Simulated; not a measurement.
## From PBE to G0W0: MoS2 (2H monolayer)

Wanted: the fundamental gap of MoS2 (2H monolayer) with a many-body correction, and what it costs.

Calculated with an electronic-structure code; PBE, then G0W0 on it, plane waves, PAW.

**Experimental background.**

- Gap 2.161 ± 0.003 eV: free-particle direct gap at K; magneto-absorption of Rydberg excitons; 4 K; monolayer (exfoliated monolayer encapsulated in hBN, sample 1) (“Revealing exciton masses and dielectric properties of monolayer semiconductors with high magnetic fields”, 2019, pmc:6744484).

- Gap 1.869 eV: optical (excitonic) direct gap at K, PL peak energy, monolayer; micro-photoluminescence, 532 nm excitation; 4.2 K; monolayer (mechanically exfoliated from natural MoS2 onto SiO2/Si) on SiO2/Si (“Temperature induced crossing in the optical bandgap of mono and bilayer MoS2 on SiO2”, 2018, pmc:5876333).

- Gap 1.7 eV: STS gap over single and lateral double sulfur vacancies; scanning tunnelling spectroscopy; 4.3 K; monolayer on graphite (“Probing the Relationship between Defects and Enhanced Mobility in MoS2 Monolayers Grown by Mo Foil”, 2024, arxiv:2405.17373).

- Gap 1.9402 eV: optical (excitonic) gap: neutral A exciton PL emission energy at K, not the quasiparticle gap; photoluminescence, Lorentzian fit; 5 K; monolayer (exfoliated monolayer encapsulated in hBN on Si) (“Raman scattering excitation in monolayers of semiconducting transition metal dichalcogenides”, 2023, arxiv:2308.08320).

- Gap 2.75 eV: quasiparticle (electronic) gap from STS, without graphene; scanning tunnelling spectroscopy; 77 K; monolayer (“Slow cooling and efficient extraction of C-exciton hot carriers in MoS2 monolayer”, 2017, pmc:5227064).

This is a selection; 32 further reports are not listed.

## (1) Starting point

The cell holds 3 atoms: 1 Mo and 2 S. Its edges and angles: a = 3.468 Å, b = 3.468 Å, c = 34.000 Å, α = 90.0°, β = 90.0°, γ = 120.0°. Vacuum lies along c.

The start is a generated structure, not a measured one. The default PAW set here is soft_2. Its files were made with PBE. The Coulomb interaction is cut off across the vacuum.

## (2) Relaxing the structure

A relaxation at this level of theory: leftover forces would pass straight into the levels.

This step: DFT, PBE, plane waves, PAW.

The input, input.yaml:

```yaml
crystal:
  lattice:
    - [3.46818458, 0.0, 0.0]
    - [-1.73409229, 3.0035359513, 0.0]
    - [0.0, 0.0, 34.0]
  atoms:
    - { symbol: Mo, position: [0.3333333333, 0.6666666667, 0.5] }
    - { symbol: S, position: [0.6666666667, 0.3333333333, 0.5497979259] }
    - { symbol: S, position: [0.6666666667, 0.3333333333, 0.4502020741] }
  periodic: [true, true, false]
kpoints:
  mp_grid: { grid: [9, 9, 1] }
hamiltonian:
  xc: pbe
scf:
  occupations: { method: fermi_dirac, width: 0.02 }
relax:
  f_tol: 0.01
  max_steps: 100
  cell: {}
```

Launch:

```console
$ dft run input.yaml --threads 3 --pin off --max-ram 64512MiB --backend cuda --events-out ev --progress --plain --runs-dir out --devices 1 --max-vram 24GiB  # rebuilt from the run's record
```

Numbers of over 12 decimals in the logs are rounded to 6 here.

The program printed:

```text
GPUs: using 1 of 1 available (devices: 1).
Engine: dft, x86_64-unknown-linux-gnu
Pseudopotentials: kind: paw
Pseudopotential: Mo, paw, valence charge 14, recommended cutoff 420 eV (normal), Mo.paw
Pseudopotential: S, paw, valence charge 6, recommended cutoff 420 eV (normal), S.paw
Functional definition: PBE
  parameter kappa = 0.804
  parameter beta = 0.066725
  exchange = pbe_x(kappa = kappa, mu = beta*pi^2/3)
  correlation = pbe_c(beta = beta)
device memory: the entry about to start is reckoned to put 1.5 GiB on a device that reports 72.9 GiB free (of which the cap on the GPU budget leaves the run 24.0 GiB)
GPU FFT provider: cuFFT
GPU libraries: cuBLAS 13.8.2, cuFFT 12.4.0, cuSOLVER 12.3.4
Crystal: 3 atoms, lattice volume = 354.172 Å³
Basis set: ecut = 420 eV, 6923 PW (Γ), exchange–correlation on 48×48×480 points (8 copies of the dense FFT grid, shifted against one another)
Bands: 17, of which v1, the nominal top of the filled ones, is band 13 counted from 1 (12 counted from 0)
Symmetry: 12 space group operations
Space group: P-6m2 (ITA 187), of the structure as read, at distance tolerance 7.1e-5 Å
k-points: 12 of 81 (time reversal used)
Non-local potential: Mo, projectors of the file, l = 0: 3, l = 1: 2, l = 2: 2, l = 3: 1
Non-local potential: S, projectors of the file, l = 0: 2, l = 1: 2, l = 2: 2
PAW form: soft (Blöchl's): semilocal exchange-correlation on the pseudo side does not see the compensation charge
PAW one-centre angular grid: Mo, 590 points (default); XC on 64 Gauss nodes
PAW one-centre angular grid: S, 110 points (default); XC on 64 Gauss nodes
Initial density: superposition of atomic densities (neutral atoms: chi_scale 0, normalization atom), corrected by the library's trained network
Initial wavefunctions: pseudopotential atomic-orbital guess
GPU buffer pool allocated for 138240 grid points (all kernels)
GPU transforms: local potential and band sums: pruned to the plane-wave sphere, on 24×24×225
Functional: x = pbe(κ = 0.804, μ = 0.219515), c = pbe(β = 0.066725)
SCF iter   1: F=—  HF=-6761.574062 eV  |F-HF|=—  |Δ(HF+E_count)|=         —  Δρ=1.96e-3  dr2=6.12e-3  ethr=1.77e-3  ⟨swp⟩=13.2  Hψ=1799  notcnv=0
preconditioner: auto → Resta (q_TF=auto, 1.765 Å⁻¹)  ε∞=2.6  [insulator: Δε(μ)=1.081 eV  Ē_g=6.554 eV  σ=0.020 eV  W_gap=1.00  n_scr=18 (ndim 8)  ℏωp=8.4 eV  f_vac=0.786  D(μ)=0.00/eV (n_scr^D=0)  ε∞_Penn≈2.6  vacuum switching on, ρ_ref=3.1e-3 e/Å³]
SCF iter   2: F=—  HF=-6761.580393 eV  |F-HF|=—  |Δ(HF+E_count)|=   6.33e-3  Δρ=1.10e-3  dr2=2.02e-3  ethr=2.35e-5  ⟨swp⟩=3.5  Hψ=667  notcnv=0
SCF iter   3: F=—  HF=-6761.582721 eV  |F-HF|=—  |Δ(HF+E_count)|=   2.33e-3  Δρ=8.06e-4  dr2=4.95e-3  ethr=7.75e-6  ⟨swp⟩=3.2  Hψ=461  notcnv=0  recentre
SCF iter   4: F=—  HF=-6761.582538 eV  |F-HF|=—  |Δ(HF+E_count)|=   1.82e-4  Δρ=1.70e-4  dr2=1.37e-4  ethr=7.75e-6  ⟨swp⟩=2.3  Hψ=337  notcnv=0
SCF iter   5: F=—  HF=-6761.582566 eV  |F-HF|=—  |Δ(HF+E_count)|=   2.72e-5  Δρ=2.92e-5  dr2=2.20e-6  ethr=5.27e-7  ⟨swp⟩=2.8  Hψ=374  notcnv=0
SCF iter   6: F=—  HF=-6761.582635 eV  |F-HF|=—  |Δ(HF+E_count)|=   6.95e-5  Δρ=9.47e-6  dr2=7.33e-7  ethr=8.48e-9  ⟨swp⟩=3.2  Hψ=448  notcnv=0
SCF iter   7: F=-6761.582635 eV  HF=-6761.582635 eV  |F-HF|=5.92e-9  |Δ(HF+E_count)|=   2.56e-7  Δρ=2.44e-6  dr2=4.55e-8  ethr=3.85e-10  ⟨swp⟩=5.2  Hψ=1160  notcnv=0
SCF 1 converged in 7 iterations: F = -6761.582635 eV  dr2 = 4.55e-8
  greatest PAW one-centre occupation: 0.998 electrons in one spin orbital (limit 2), on the Mo atom at site 0 (counted from 0), in its partial waves of l = 0
relax step   1: F+E_penalty+E_count = -6761.58263543 eV  Δ(F+E_penalty+E_count) = +0.000e0 eV  max|allowed force component| = 2.728e0 eV/Å  Δτ_max = 0.0000 Å  P = -13.260 N/m  Ω = 354.172 Å³  fix = [c, alpha, beta]  reactions: c -0.000 N/m  (7 SCF iters, dr2 threshold 1.00e-7 eV, accepted)
[...]
relax step   2: F+E_penalty+E_count = -6762.38063698 eV  Δ(F+E_penalty+E_count) = -7.980e-1 eV  max|allowed force component| = 1.517e-1 eV/Å  Δτ_max = 0.1902 Å  P = -9.400 N/m  Ω = 344.811 Å³  energy of the carried Pulay correction = +1.190e-4 eV  fix = [c, alpha, beta]  reactions: c -0.000 N/m  (7 SCF iters, dr2 threshold 3.00e-7 eV, accepted)
[...]
relax step   3: F+E_penalty+E_count = -6762.76430876 eV  Δ(F+E_penalty+E_count) = -3.837e-1 eV  max|allowed force component| = 4.284e-1 eV/Å  Δτ_max = 0.0145 Å  P = -2.599 N/m  Ω = 312.057 Å³  energy of the carried Pulay correction = +5.616e-4 eV  fix = [c, alpha, beta]  reactions: c -0.000 N/m  (7 SCF iters, dr2 threshold 3.00e-7 eV, accepted)
[...]
relax step   4: F+E_penalty+E_count = -6762.81231093 eV  Δ(F+E_penalty+E_count) = -4.800e-2 eV  max|allowed force component| = 1.286e-1 eV/Å  Δτ_max = 0.0590 Å  P = +0.816 N/m  Ω = 294.846 Å³  energy of the carried Pulay correction = +8.122e-4 eV  fix = [c, alpha, beta]  reactions: c +0.000 N/m  (7 SCF iters, dr2 threshold 3.00e-7 eV, accepted)
[...]
relax step   5: F+E_penalty+E_count = -6762.81681560 eV  Δ(F+E_penalty+E_count) = -4.505e-3 eV  max|allowed force component| = 6.706e-3 eV/Å  Δτ_max = 0.0137 Å  P = -0.065 N/m  Ω = 298.816 Å³  energy of the carried Pulay correction = +7.532e-4 eV  fix = [c, alpha, beta]  reactions: c -0.000 N/m  (5 SCF iters, dr2 threshold 3.00e-7 eV, accepted)
[...]
relax step   6: F+E_penalty+E_count = -6762.81682969 eV  Δ(F+E_penalty+E_count) = -1.409e-5 eV  max|allowed force component| = 2.977e-3 eV/Å  Δτ_max = 0.0002 Å  P = +0.011 N/m  Ω = 298.608 Å³  energy of the carried Pulay correction = +7.563e-4 eV  fix = [c, alpha, beta]  reactions: c +0.000 N/m  (6 SCF iters, dr2 threshold 5.98e-9 eV, accepted)
[...]
relax step   7: F+E_penalty+E_count = -6762.81594853 eV  Δ(F+E_penalty+E_count) = +8.812e-4 eV  max|allowed force component| = 3.249e-3 eV/Å  Δτ_max = 0.0000 Å  P = +0.012 N/m  Ω = 298.608 Å³  fix = [c, alpha, beta]  reactions: c +0.000 N/m  stress off target by 1.19e-2 N/m on what of the cell is left free  SCF on the basis re-selected at this cell (its energy is not comparable with the rows above)  (7 SCF iters)
basis re-selected at this cell: Δ(F+E_penalty+E_count) = +8.812e-4 eV, ΔP = +0.001 N/m vs the last step (what re-selecting the basis moved, of the pressure what is left beyond the Pulay correction that the steps carried, after the strain that the cell walked since its last selection, with what the two solves' SCF thresholds leave and, on support functions, any second-order correction that the steps lacked; it is no m [...]
SCF converged after 7 iterations
Free energy (F): -6762.815949 eV
Harris-Foulkes:  -6762.815949 eV  (|F-HF|=2.73e-11)
Internal energy: -6762.815949 eV  (E = F + TS)
E sigma→0 (E₀):  -6762.815949 eV
Fermi energy:    -5.113749 eV
--- Per-component energies (eV) ---
  E_band       = -576.067894
  E_kinetic    = 654.910372
  E_local      = -51044.041320  (includes V_loc(G=0)·N_el)
  E_nonlocal   = 199.062607
  E_hartree    = 25085.810295
  E_xc         = -378.040080
  E_vxc        = -404.350826  (∫ρ·V_xc dr)
  E_paw        = -4401.471802  (= ΣΔE_a)
  E_vpaw       = -153.269268  (= ΣTr[D̂ρ^β])
  E_aug_tail   = 0.000043  (compensation charges beyond the density's cutoff)
  E_ewald      = 23120.953937
  E_smearing   = -0.000000  (= −TS)
  E_closure    = 0.000000  (closes the sum)
  Σ components = -6762.815949   (vs F -6762.815949, Δ=0.00e0)
--- Forces (eV/Å), atoms counted from 1 ---
  atom   1  Mo    -0.00000000    -0.00000000     0.00000000
  atom   2  S     -0.00000000    -0.00000000     0.00324927
  atom   3  S     -0.00000000    -0.00000000    -0.00324927
  max |Σ_I F_I| component: 1.43e-16 eV/Å
--- 2D stress c σ (N/m, compression-positive) ---
        0.011881      -0.000000       0.000000
        0.000000       0.011881       0.000000
        0.000000       0.000000       0.000000
  P = ½ c Tr σ = 0.0119 N/m
--- Band table (eV; the first three rows and the last of 12) ---
  k-point 0: bands = [... 9 lower, -7.7060, -7.4455, -7.4455, -5.9406, -3.1865, -3.1865, -2.9384, -2.9384]
  k-point 1: bands = [... 9 lower, -8.3626, -7.7202, -7.0320, -6.0437, -3.3731, -3.3713, -3.1335, -2.8855]
  k-point 2: bands = [... 9 lower, -8.2803, -7.8741, -7.1564, -6.5081, -3.7691, -3.5094, -3.1918, -2.3059]
  k-point 11: bands = [... 9 lower, -9.4830, -8.8027, -8.0815, -5.9600, -4.2847, -2.8794, -2.4125, -1.0962]
--- Relaxed structure (6 steps of the walk, 6 accepted, 1 SCFs on fresh bases) ---
  F+E_penalty+E_count = -6762.81594853 eV   max|allowed force component| = 3.249e-3 eV/Å   (the final SCF, on the basis selected at the relaxed cell)
  cell:  # Å, volume = 298.6085 Å³
    - [3.184537, 0, 0.0]
    - [-1.592268, 2.757890, 0.0]
    - [0.0, 0.0, 34.0]
  atoms:
    - { symbol: Mo, position: [0.333333, 0.666667, 0.500000] }
    - { symbol: S, position: [0.666667, 0.333333, 0.545958] }
    - { symbol: S, position: [0.666667, 0.333333, 0.454042] }
```

Elapsed: 17 s, on 1 × NVIDIA H100 80GB HBM3 (shared by 3 runs) with 3 threads of AMD EPYC 7R13 (Zen 3), shared host; peak memory 1 GiB; 13 s of CPU time.

Step by step:

```csv
step,energy less that of the first step (eV),largest force component (eV/Å),volume (Å³)
1,0.0000,2.7276,354.17
2,-0.7980,0.1517,344.81
3,-1.1817,0.4284,312.06
4,-1.2297,0.1286,294.85
5,-1.2342,0.0067,298.82
6,-1.2342,0.0030,298.61
7*,-1.2333,0.0032,298.61
```

Relaxation steps marked * repeat the geometry before them on a plane-wave basis chosen anew for their cell, so energy and pressure can jump there.

The run keeps the 12 symmetry operations that it works with, so distortions that break them were not tested.

```csv
cell as run,before,after,change
a (Å),3.468,3.185,-8.2 %
b (Å),3.468,3.185,-8.2 %
```

The atoms that moved most (Å, along periodic axes as changes of fractional coordinates times the final cell, across vacuum about the mean position):

```csv
atom,dx,dy,dz,length
S2,0.000,0.000,-0.131,0.131
S3,0.000,0.000,0.131,0.131
```

Final coordinates:

```cif
data_structure
_symmetry_space_group_name_H-M 'P 1'
_symmetry_Int_Tables_number 1
_cell_length_a 3.1845
_cell_length_b 3.1845
_cell_length_c 34.0000
_cell_angle_alpha 90.000
_cell_angle_beta 90.000
_cell_angle_gamma 120.000
_cell_volume 298.61
loop_
_atom_site_label
_atom_site_type_symbol
_atom_site_fract_x
_atom_site_fract_y
_atom_site_fract_z
_atom_site_occupancy
Mo1 Mo 0.33333 0.66667 0.50000 1
S2 S 0.66667 0.33333 0.54596 1
S3 S 0.66667 0.33333 0.45404 1
```

## (3) The PBE band structure

Levels along a band path, at the cheap level, show where the edges lie and whether the meshes to come will hold them.

The cell differs from the one that the last finished run ended in (c 34.000 → 29.500 Å).

The input, input.yaml:

```yaml
crystal:
  lattice:
    - [3.1845368756, 0.0, 0.0]
    - [-1.5922684378, 2.7578898336, 0.0]
    - [0.0, 0.0, 29.5]
  atoms:
    - { symbol: Mo, position: [0.3333333333, 0.6666666667, 0.5] }
    - { symbol: S, position: [0.6666666667, 0.3333333333, 0.5529685483] }
    - { symbol: S, position: [0.6666666667, 0.3333333333, 0.4470314517] }
  periodic: [true, true, false]
kpoints:
  mp_grid: { grid: [9, 9, 1] }
  band_path:
    path:
      - [0, 0, 0]
      - [0.5, 0, 0]
      - [0.3333333333333, 0.3333333333333, 0]
      - [0, 0, 0]
    npoints: 10
hamiltonian:
  xc: pbe
scf:
  occupations: { method: fermi_dirac, width: 0.02 }
  n_extra_bands: 5
output:
  eigenvalues: true
  forces: true
  stress: true
  write_density: true
  write_potential: true
  elf: true
  volumetric_format: npy
```

The program printed:

```text
[...]
GPUs: using 1 of 1 available (devices: 1).
[...]
GPU FFT provider: cuFFT
GPU libraries: cuBLAS 13.8.2, cuFFT 12.4.0, cuSOLVER 12.3.4
Crystal: 3 atoms, lattice volume = 259.087 Å³
Basis set: ecut = 420 eV, 5127 PW (Γ), exchange–correlation on 48×48×400 points (8 copies of the dense FFT grid, shifted against one another)
Bands: 18, of which v1, the nominal top of the filled ones, is band 13 counted from 1 (12 counted from 0)
Symmetry: 12 space group operations
[...]
k-points: 12 of 81 (time reversal used)
[...]
GPU buffer pool allocated for 115200 grid points (all kernels)
[...]
SCF iter   1: F=—  HF=-6762.806485 eV  |F-HF|=—  |Δ(HF+E_count)|=         —  Δρ=2.45e-3  dr2=4.84e-3  ethr=1.77e-3  ⟨swp⟩=16.9  Hψ=2311  notcnv=0
[...]
SCF iter   7: F=-6762.815948 eV  HF=-6762.815948 eV  |F-HF|=2.66e-9  |Δ(HF+E_count)|=   5.76e-7  Δρ=3.51e-6  dr2=4.23e-8  ethr=3.85e-10  ⟨swp⟩=26.2  Hψ=2642  notcnv=0
SCF 1 converged in 7 iterations: F = -6762.815948 eV  dr2 = 4.23e-8
[...]
NSCF: frozen V_eff on 31 k-points, pencils in batches of 32, up to order 80
SCF converged after 7 iterations
Free energy (F): -6762.815948 eV
[...]
Internal energy: -6762.815948 eV  (E = F + TS)
E sigma→0 (E₀):  -6762.815948 eV
Fermi energy:    -5.113799 eV
[...]
--- Forces (eV/Å), atoms counted from 1 ---
  atom   1  Mo     0.00000000    -0.00000000     0.00000000
  atom   2  S     -0.00000000    -0.00000000     0.00323204
  atom   3  S     -0.00000000    -0.00000000    -0.00323204
  max |Σ_I F_I| component: 8.33e-17 eV/Å
--- 2D stress c σ (N/m, compression-positive) ---
        0.011415       0.000000       0.000000
        0.000000       0.011415       0.000000
        0.000000       0.000000       0.000000
  P = ½ c Tr σ = 0.0114 N/m
--- Band table (eV; the first three rows and the last of 12) ---
  k-point 0: bands = [... 9 lower, -7.7060, -7.4456, -7.4456, -5.9406, -3.1865, -3.1865, -2.9385, -2.9385, ... 1 higher]
  k-point 1: bands = [... 9 lower, -8.3626, -7.7203, -7.0320, -6.0438, -3.3731, -3.3713, -3.1335, -2.8855, ... 1 higher]
  k-point 2: bands = [... 9 lower, -8.2803, -7.8742, -7.1564, -6.5081, -3.7691, -3.5094, -3.1918, -2.3059, ... 1 higher]
  k-point 11: bands = [... 9 lower, -9.4830, -8.8027, -8.0815, -5.9601, -4.2848, -2.8794, -2.4125, -1.0963, ... 1 higher]
```

Elapsed: 10 s, on 1 × NVIDIA H100 80GB HBM3 (shared by 3 runs) with 3 threads; peak memory 1 GiB.

The column dr2 measures how far the density is from self-consistency, as an energy; F and HF (Harris–Foulkes) agree once it is small.

Numbers from this step:

| Item | Value |
| --- | --- |
| filled bands | 13 |
| gap | 1.656 eV |
| valence top at | Γ |
| conduction bottom at | K |
| least direct gap | 1.675 eV |
| cell height | 29.5 Å |
| thickness between outer atoms | 3.125 Å |
| ionisation potential (top face) | 5.941 eV |
| electron affinity (top face) | 4.285 eV |

The gap is indirect, with the least direct gap 0.020 eV higher.

Electronic bands along the path, in eV, zero at the top of the highest nominally filled band:

```csv
point,band 10,band 11,band 12,band 13,band 14,band 15,band 16,band 17
Γ,-1.77,-1.50,-1.50,0.00,2.75,2.75,3.00,3.00
halfway,-2.48,-1.79,-1.32,-0.72,2.17,2.35,2.89,3.77
M,-3.16,-1.86,-0.98,-0.63,2.23,2.74,3.86,4.30
halfway,-3.12,-2.35,-1.87,-0.32,2.12,3.03,3.50,4.37
K,-3.54,-2.86,-2.14,-0.02,1.66,3.06,3.53,4.84
halfway,-3.17,-1.97,-1.04,-0.78,1.93,2.47,2.66,4.16
Γ,-1.77,-1.50,-1.50,0.00,2.75,2.75,3.00,3.00
```

ELF in the ca plane at fractional y = 0.333, with atoms of S within 0.2 Å of it. It is the smooth field of the valence electrons, not physical close to the nuclei.

Ten even steps from '0' (0.00) to '9' (0.95), each cell a mean:
```
00000000000000136888887312588898742000000000
00000000000001368997467523774599974100000000
00000000000001368995037523750299975200000000
00000000000000258997577423775699874100000000
00000000000000125788886312578888631000000000
00000000000000001234542232235442100000000000
00000000000000000001111243112100000000000000
00000000000000001345653222245553200000000000
```
Columns run along c (16.0 Å, from fractional 0.20 to 0.74 of the cell), rows up along a (3.2 Å). Atoms in or near the plane, at fractional coordinates: S at (0.55, 0.67), S at (0.45, 0.67).

Electrostatic potential energy in the ca plane at fractional y = 0.333, with atoms of S within 0.2 Å of it. With pseudopotentials it is smooth inside the atoms' cores, unlike the true potential.

Values in eV, 5 rows by 16 columns, each cell a mean:
```
  0   0   0   0   0   0  -8 -29 -10 -11 -30  -8   0   0   0   0
  0   0   0   0   0   0 -16 -38 -14 -15 -38 -15   0   0   0   0
  0   0   0   0   0   0  -9 -30 -11 -11 -30  -8   0   0   0   0
  0   0   0   0   0   0  -2  -6 -14 -14  -6  -2   0   0   0   0
  0   0   0   0   0   0  -2  -5 -14 -14  -5  -2   0   0   0   0
```
Columns run along c (16.0 Å, from fractional 0.20 to 0.74 of the cell; values clipped at the 3rd and 97th percentile), rows up along a (3.2 Å). Atoms in or near the plane, at fractional coordinates: S at (0.55, 0.67), S at (0.45, 0.67).

(Part 1 of 2 ends here.)

[Paths, hosts, dates, memory and timing lines, banners, echoed tables and standing remarks are left out of the program output.]

[Logs are printed without paths, hosts, clocks, repeated set-up lines and the standing remarks that a program may print on its own settings, such as how far it seeks lower states.]

[Runs of the session that timed out or met a known fault of the program may be left out.]

[Cells called generated may have been cut or substituted from an entry of the Crystallography Open Database or the Materials Project.]

[Hosts, paths, dates, database ids (printed as entryN), source tags and the programs' standing remarks are cut or masked in the printed files.]
